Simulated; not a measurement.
# KCl (Sylvite, Fm-3m): converging a phonon calculation

Wanted: convergence of the phonons of KCl (Sylvite, Fm-3m) against cost.

Calculated with an electronic-structure code; DFT PBE, scalar-relativistic, plane waves, PAW.

Most raw output is cut from this account.

## 1. The starting structure

Symmetry: Fm-3m, No. 225, cubic system. Conventional cell: a = 6.378 Å, b = 6.378 Å, c = 6.378 Å, α = 90.00°, β = 90.00°, γ = 90.00°. Nearest to K lie 6 Cl at 3.19 Å. Nearest to Cl lie 6 K at 3.19 Å. Farther neighbours and most contacts between anions are not listed.

## 2. Relaxing to small forces for the phonons

Phonons need a cell at rest on their own settings, so the relaxation is repeated with tight tolerances on forces and stress, using the mesh and the filling of the phonon run that follows.

File input.yaml:

```yaml
crystal:
  lattice:
    - [0.0, 3.1891817252, 3.1891817252]
    - [3.1891817252, 0.0, 3.1891817252]
    - [3.1891817252, 3.1891817252, 0.0]
  atoms:
    - { symbol: K, position: [0.0, 0.0, 0.0] }
    - { symbol: Cl, position: [0.5, 0.5, 0.5] }
kpoints:
  mp_grid: { grid: [8, 8, 8] }
hamiltonian:
  xc: pbe
scf:
  occupations: { method: fixed }
output:
  forces: true
  stress: true
  eigenvalues: true
relax:
  adjacent_minimum: "off"
  f_tol: 0.001
  max_steps: 60
  cell: { stress_tol: 0.01 }
```

On the command line:

```sh
$ dft run input.yaml --threads 4 --pin off --max-ram 7168MiB --backend cpu --events-out ev --progress --plain --runs-dir out
```

The job ended after 1.8 s (4 threads of Arm Neoverse V1, shared host; peak memory 0.33 GiB; 6.2 s of CPU time).

Little changed from the start: no atom moved by 0.005 Å and no cell edge by 0.1 %.

This step gave:

| Quantity | Value |
| --- | --- |
| pressure | 5.97e-5 GPa |
| gap on the k-mesh | 5.047 eV |
| volume per atom | 32.49 Å³ |
| direct gap on mesh | 5.047 eV |

The forces vanish by symmetry and the pressure is 0.000 GPa, within the tolerances set. The cell now holds 32.49 Å³/atom.

## 3. Response at finite wavevector

Stability and thermal properties need the whole zone. Linear response on a 4×4×4 q mesh gives force constants as far as a supercell of that size would, and the tensors from the zone-centre run are typed in so that the long-range dipole term is interpolated apart.

File input.yaml:

```yaml
crystal:
  lattice:
    - [0.0, 3.1908106043, 3.1908106043]
    - [3.1908106043, 0.0, 3.1908106043]
    - [3.1908106043, 3.1908106043, 0.0]
  atoms:
    - { symbol: K, position: [0.0, 0.0, 0.0] }
    - { symbol: Cl, position: [0.5, 0.5, 0.5] }
kpoints:
  mp_grid: { grid: [8, 8, 8] }
hamiltonian:
  xc: pbe
scf:
  occupations: { method: fixed }
output:
  eigenvalues: true
phonons:
  method: dfpt
  qmesh: [4, 4, 4]
  temperatures: { t_max: 1000, t_step: 50 }
  qpath:
    path:
      - [[0.0, 0.0, 0.0], [0.5, 0.0, 0.5], [0.625, 0.25, 0.625]]
      - [[0.375, 0.375, 0.75], [0.0, 0.0, 0.0], [0.5, 0.5, 0.5], [0.5, 0.25, 0.75], [0.5, 0.0, 0.5]]
    npoints: 10
  non_analytic_term:
    high_frequency_dielectric_tensor: [[2.2815, 0.0, 0.0], [0.0, 2.2815, 0.0], [0.0, 0.0, 2.2815]]
    born_effective_charges:
      - { species: K, tensor: [[1.1296, 0.0, 0.0], [0.0, 1.1296, 0.0], [0.0, 0.0, 1.1296]] }
      - { species: Cl, tensor: [[-1.1296, 0.0, 0.0], [0.0, -1.1296, 0.0], [0.0, 0.0, -1.1296]] }
    source: "zone-centre run at this cell"
```

The job ended after 74 s (4 threads; peak memory 1.1 GiB; 4.8 min of CPU time).

Numbers from this step:

| Property | Result |
| --- | --- |
| sum-rule residual before enforcement | 5.20e-5 eV/Å² |
| lowest frequency on the path | 0 cm⁻¹ |
| point group | m-3m |
| highest frequency on the path or at a solved wavevector | 196.2 cm⁻¹ |
| mean frequency | 107 cm⁻¹ |
| Debye temperature (second moment) | 207 K |
| logarithmic mean frequency | 101.5 cm⁻¹ |
| highest optical mode at the zone centre (no LO-TO term) | 125.4 cm⁻¹ |
| lowest optical zone-centre mode | 125.4 cm⁻¹ |
| lowest mode on the q mesh (acoustic modes at Γ apart) | 42.96 cm⁻¹ |
| zero-point energy per atom | 19.9 meV |
| heat capacity at 300 K | 24.36 J/(mol atoms K) |
| vibrational entropy at 300 K | 43.19 J/(mol atoms K) |

Frequencies (cm⁻¹) solved at each irreducible wavevector; negative means imaginary. Frequencies by wavevector, by row:

| q in reciprocal lattice units | star | mode 1 | mode 2 | mode 3 | mode 4 | mode 5 | mode 6 |
| --- | --- | --- | --- | --- | --- | --- | --- |
| 0 0 0 | 1 | 0 | 0 | 0 | 125.4 | 125.4 | 125.4 |
| 0 0 0.25 | 8 | 54.4 | 54.4 | 79.7 | 118.7 | 118.7 | 183.8 |
| 0 0 -0.5 | 4 | 91.6 | 91.6 | 99.9 | 99.9 | 143.2 | 146.3 |
| 0 0.25 0.25 | 6 | 43 | 43 | 99.2 | 127.6 | 127.6 | 158.8 |
| 0 0.25 -0.5 | 24 | 70.5 | 90.3 | 104.7 | 120 | 128.1 | 141.5 |
| 0 0.25 -0.25 | 12 | 69.8 | 90.2 | 100.8 | 114.5 | 130.2 | 150.8 |
| 0 -0.5 -0.5 | 3 | 59.6 | 59.6 | 107 | 129.6 | 129.6 | 136 |
| 0.25 -0.5 -0.25 | 6 | 87.6 | 87.6 | 105.7 | 112.8 | 132.8 | 132.8 |

Interpolated from a 4×4×4 q mesh, with the LO-TO term (at Γ the limit along the path; where Γ stands inside the path, tables give the limit on arrival). The phonon branches at the labelled points (cm⁻¹):

```
    point  branch 1  branch 2  branch 3  branch 4  branch 5  branch 6
        Γ         0         0         0       125       125       196
  halfway        43        43        99       128       128       159
        X        60        60       107       130       130       136
  halfway        63        72       105       127       131       135
        U        73        97        98       120       132       134
jump to K        73        97        98       120       132       134
  halfway        53        72        94       110       129       171
        Γ         0         0         0       125       125       196
  halfway        54        54        80       119       119       184
        L        92        92       100       100       143       146
  halfway        86        87       111       113       134       136
        W        88        88       106       113       133       133
  halfway        69        79       102       126       131       135
        X        60        60       107       130       130       136
```

Symmetry leaves 8 wavevectors to solve. The lowest mode among them, the acoustic zeros apart, lies at q = (0, 0.25, 0.25) and is real, 43.0 cm⁻¹.

## 4. Another q mesh, q mesh 2×2×2

The q mesh is changed to 2×2×2, to see how far the force constants must reach.

input.yaml: that of step 3 with these lines changed.

```diff
@@ -18,3 +18,3 @@
   method: dfpt
-  qmesh: [4, 4, 4]
+  qmesh: [2, 2, 2]
   temperatures: { t_max: 1000, t_step: 50 }
```

The job ended after 13 s (4 threads; peak memory 0.61 GiB; 50 s of CPU time).

This step gave:

```yaml
logarithmic_mean_frequency: 101.7 cm⁻¹
lowest_mode_on_the_q_mesh_acoustic_modes_at_gamma_apart: 59.56 cm⁻¹
zero_point_energy_per_atom: 19.89 meV
vibrational_entropy_at_300_k: 43.15 J/(mol atoms K)
```

Frequencies (cm⁻¹) solved at each irreducible wavevector; negative means imaginary. Frequencies by wavevector, by row:

```csv
q in reciprocal lattice units,star,mode 1,mode 2,mode 3,mode 4,mode 5,mode 6
0 0 0,1,0,0,0,125.4,125.4,125.4
0 0 -0.5,4,91.6,91.6,99.9,99.9,143.2,146.3
0 -0.5 -0.5,3,59.6,59.6,107,129.6,129.6,136
```

Interpolated from a 2×2×2 q mesh, with the LO-TO term (at Γ the limit along the path; where Γ stands inside the path, tables give the limit on arrival). The phonon branches at the labelled points (cm⁻¹):

```
    point  branch 1  branch 2  branch 3  branch 4  branch 5  branch 6
        Γ         0         0         0       125       125       196
  halfway        47        47        98       129       129       160
        X        60        60       107       130       130       136
  halfway        62        72       104       127       130       136
        U        70        96        97       121       130       136
jump to K        70        96        97       121       130       136
  halfway        56        73        94       106       131       170
        Γ         0         0         0       125       125       196
  halfway        56        56        81       118       118       183
        L        92        92       100       100       143       146
  halfway        83        86       112       113       135       135
        W        86        86       103       108       134       134
  halfway        68        77       101       124       131       136
        X        60        60       107       130       130       136
```

The mean frequency is 107.0 cm⁻¹, +0.0 cm⁻¹ against the base run.

On this path the spectrum ends at 196 cm⁻¹ (at Γ). No branch goes imaginary on this path.

## 5. Another q mesh, k-mesh 9×9×9, q mesh 3×3×3

The q mesh is changed to 3×3×3, to see how far the force constants must reach; the k mesh is 9×9×9, against 8×8×8 in the base run, so that the q mesh divides it.

input.yaml: that of step 4 with these lines changed.

```diff
@@ -9,3 +9,3 @@
 kpoints:
-  mp_grid: { grid: [8, 8, 8] }
+  mp_grid: { grid: [9, 9, 9] }
 hamiltonian:
@@ -18,3 +18,3 @@
   method: dfpt
-  qmesh: [2, 2, 2]
+  qmesh: [3, 3, 3]
   temperatures: { t_max: 1000, t_step: 50 }
```

Elapsed: 46 s, on 4 threads; peak memory 0.94 GiB; 3 min of CPU time.

Frequencies (cm⁻¹) solved at each irreducible wavevector; negative means imaginary. Frequencies by wavevector, by row:

```
q in reciprocal lattice units  star  mode 1  mode 2  mode 3  mode 4  mode 5  mode 6
                        0 0 0     1       0       0       0   125.4   125.4   125.4
                   0 0 0.3333     8    69.9    69.9   103.8   113.2   113.2   173.9
              0 0.3333 0.3333     6    52.1    52.1   118.6   128.6   128.6   136.7
             0 0.3333 -0.3333    12    81.2    89.4   113.1   116.4     130     133
```

The mean frequency is 106.9 cm⁻¹, -0.1 cm⁻¹ against the base run, whose k mesh differs too.

## 6. Another q mesh, k-mesh 12×12×12, q mesh 6×6×6

The q mesh is changed to 6×6×6, to see how far the force constants must reach; the k mesh is 12×12×12, against 8×8×8 in the base run, so that the q mesh divides it.

input.yaml: that of step 5 with these lines changed.

```diff
@@ -9,3 +9,3 @@
 kpoints:
-  mp_grid: { grid: [9, 9, 9] }
+  mp_grid: { grid: [12, 12, 12] }
 hamiltonian:
@@ -18,3 +18,3 @@
   method: dfpt
-  qmesh: [3, 3, 3]
+  qmesh: [6, 6, 6]
   temperatures: { t_max: 1000, t_step: 50 }
```

The job ended after 12 min (4 threads; peak memory 2.8 GiB; 47 min of CPU time).

The mean frequency is 107.0 cm⁻¹, +0.0 cm⁻¹ against the base run, whose k mesh differs too.

## 7. Comparing the runs

Times are for 4 threads of Arm Neoverse V1, shared host. Results by setting:

```
no.  q mesh    k-mesh  mean frequency (cm⁻¹)  zero-point energy per atom (meV)  lowest frequency on the path (cm⁻¹)    time  memory (GiB)
  1   2×2×2     8×8×8                    107                             19.89                                    0    13 s          0.61
  2   3×3×3     9×9×9                  106.9                             19.89                                    0    46 s          0.94
  3   6×6×6  12×12×12                    107                             19.89                                    0  12 min           2.8
```

The phonon density of states has structure finer than the step of the table below, so its rows give means over 10 cm⁻¹, whole bins alone (the curve runs from 1 to 195 cm⁻¹). Peaks (cm⁻¹: height): 2×2×2, 8×8×8 81.0: 0.0627, 89.0: 0.0783, 101.0: 0.0911, 131.0: 0.140, 135.0: 0.132; 3×3×3, 9×9×9 83.0: 0.0609, 91.0: 0.0921, 103.0: 0.0979, 131.0: 0.142; 6×6×6, 12×12×12 83.0: 0.0614, 91.0: 0.0970, 103.0: 0.0947, 131.0: 0.137.

The runs together. Phonon density of states against wavenumber; means over each step; values in 1/cm⁻¹/cell:

```csv
wavenumber (cm⁻¹),"2×2×2, 8×8×8","3×3×3, 9×9×9","6×6×6, 12×12×12"
10,3.0e-4,5.7e-4,4.2e-4
20,0.00148,0.00240,0.00192
30,0.00368,0.00525,0.00463
40,0.00752,0.00935,0.00904
50,0.0148,0.0158,0.0163
60,0.0338,0.0297,0.0315
70,0.0458,0.0406,0.0413
80,0.0517,0.0505,0.0504
90,0.0545,0.0587,0.0578
100,0.0553,0.0524,0.0471
110,0.0578,0.0592,0.0632
120,0.0735,0.0787,0.0833
130,0.115,0.119,0.112
140,0.0355,0.0284,0.0316
150,0.0163,0.0164,0.0166
160,0.0122,0.0122,0.0123
170,0.00944,0.00952,0.00944
180,0.00693,0.00704,0.00692
190,0.00383,0.00392,0.00387
```

The runs together, line C_V. The C_V by temperature; values in J/mol-atom/K:

```
temperature (K)  2×2×2, 8×8×8  3×3×3, 9×9×9  6×6×6, 12×12×12
              0             0             0                0
             50          12.3          12.3             12.3
            100          20.4          20.4             20.4
            150          22.7          22.7             22.7
            200          23.7          23.7             23.7
            250          24.1          24.1             24.1
            300          24.4          24.4             24.4
            350          24.5          24.5             24.5
            400          24.6          24.6             24.6
            450          24.7          24.7             24.7
            500          24.7          24.7             24.7
            550          24.8          24.8             24.8
            600          24.8          24.8             24.8
            650          24.8          24.8             24.8
            700          24.8          24.8             24.8
            750          24.8          24.8             24.8
            800          24.9          24.9             24.9
            850          24.9          24.9             24.9
            900          24.9          24.9             24.9
            950          24.9          24.9             24.9
           1000          24.9          24.9             24.9
```

## 8. Another k mesh, k-mesh 2×2×2, q mesh 2×2×2

The k mesh is changed to 2×2×2 on a small fixed q mesh, to find the coarsest that serves.

input.yaml, the sections that differ from step 6:

```yaml
kpoints:
  mp_grid: { grid: [2, 2, 2] }
phonons:
  method: dfpt
  dielectric: true
  rigid_motions: translations
  qmesh: [2, 2, 2]
  temperatures: { t_max: 1000, t_step: 50 }
  qpath:
    path:
      - [[0.0, 0.0, 0.0], [0.5, 0.0, 0.5], [0.625, 0.25, 0.625]]
      - [[0.375, 0.375, 0.75], [0.0, 0.0, 0.0], [0.5, 0.5, 0.5], [0.5, 0.25, 0.75], [0.5, 0.0, 0.5]]
    npoints: 10
# crystal, hamiltonian, scf, output: as in step 6
```

Wall time 6.2 s (4 threads); peak memory 0.41 GiB; 21 s of CPU time.

The run finished; it serves as a test, and its numbers are not taken as the result.

## 9. Another k mesh, k-mesh 4×4×4, q mesh 2×2×2

The k mesh is changed to 4×4×4 on a small fixed q mesh, to find the coarsest that serves.

input.yaml: that of step 8 with these lines changed.

```diff
@@ -9,3 +9,3 @@
 kpoints:
-  mp_grid: { grid: [2, 2, 2] }
+  mp_grid: { grid: [4, 4, 4] }
 hamiltonian:
```

The job ended after 7.2 s (4 threads; peak memory 0.46 GiB).

The run finished; it serves as a test, and its numbers are not taken as the result.

## 10. Another k mesh, k-mesh 6×6×6, q mesh 2×2×2

The k mesh is changed to 6×6×6 on a small fixed q mesh, to find the coarsest that serves.

input.yaml: that of step 9 with these lines changed.

```diff
@@ -9,3 +9,3 @@
 kpoints:
-  mp_grid: { grid: [4, 4, 4] }
+  mp_grid: { grid: [6, 6, 6] }
 hamiltonian:
```

Elapsed: 8.4 s, on 4 threads; peak memory 0.54 GiB.

The highest optical mode at the zone centre (no LO-TO term) is 125.4 cm⁻¹, +0.0 cm⁻¹ against the base run.

## 11. Another k mesh, q mesh 2×2×2

The k mesh is changed to 8×8×8 on a small fixed q mesh, to find the coarsest that serves.

input.yaml: that of step 10 with these lines changed.

```diff
@@ -9,3 +9,3 @@
 kpoints:
-  mp_grid: { grid: [6, 6, 6] }
+  mp_grid: { grid: [8, 8, 8] }
 hamiltonian:
```

Run time: 15 s. Hardware: 4 threads; peak memory 0.6 GiB; 58 s of CPU time.

Frequencies (cm⁻¹) solved at each irreducible wavevector; negative means imaginary. Frequencies by wavevector, by row:

```csv
q in reciprocal lattice units,star,mode 1,mode 2,mode 3,mode 4,mode 5,mode 6
0 0 0,1,0,0,0,125.4,125.4,125.4
0 0 -0.5,4,91.6,91.6,99.9,99.9,143.2,146.3
0 -0.5 -0.5,3,59.6,59.6,107,129.6,129.6,136
```

The highest optical mode at the zone centre (no LO-TO term) is 125.4 cm⁻¹, +0.0 cm⁻¹ against the base run.

## 12. Another k mesh, k-mesh 12×12×12, q mesh 2×2×2

The k mesh is changed to 12×12×12 on a small fixed q mesh, to find the coarsest that serves.

input.yaml: that of step 11 with these lines changed.

```diff
@@ -9,3 +9,3 @@
 kpoints:
-  mp_grid: { grid: [8, 8, 8] }
+  mp_grid: { grid: [12, 12, 12] }
 hamiltonian:
```

Wall time 41 s (4 threads); peak memory 1.1 GiB; 2.7 min of CPU time.

Frequencies (cm⁻¹) solved at each irreducible wavevector; negative means imaginary. Frequencies by wavevector, by row:

| q in reciprocal lattice units | star | mode 1 | mode 2 | mode 3 | mode 4 | mode 5 | mode 6 |
| --- | --- | --- | --- | --- | --- | --- | --- |
| 0 0 0 | 1 | 0 | 0 | 0 | 125.4 | 125.4 | 125.4 |
| 0 0 -0.5 | 4 | 91.6 | 91.6 | 99.9 | 99.9 | 143.2 | 146.3 |
| 0 -0.5 -0.5 | 3 | 59.6 | 59.6 | 107 | 129.6 | 129.6 | 136 |

The highest optical mode at the zone centre (no LO-TO term) is 125.4 cm⁻¹, +0.0 cm⁻¹ against the base run.

## 13. The series together

Times are for 4 threads of Arm Neoverse V1, shared host. Results by setting:

```
no.    k-mesh  lowest mode on the q mesh (acoustic modes at Γ apart) (cm⁻¹)  highest frequency on the path or at a solved wavevector (cm⁻¹)   time  memory (GiB)
  1     6×6×6                                                         59.56                                                           196.2  8.4 s          0.54
  2     8×8×8                                                         59.56                                                           196.2   15 s           0.6
  3  12×12×12                                                         59.56                                                           196.2   41 s           1.1
```

(Continued in part 2 of 2.)

[Logs are printed without paths, hosts, clocks, repeated set-up lines and the standing remarks that a program may print on its own settings, such as how far it seeks lower states.]

[Hosts, paths, dates, database ids (printed as entryN), source tags and the programs' standing remarks are cut or masked in the printed files.]
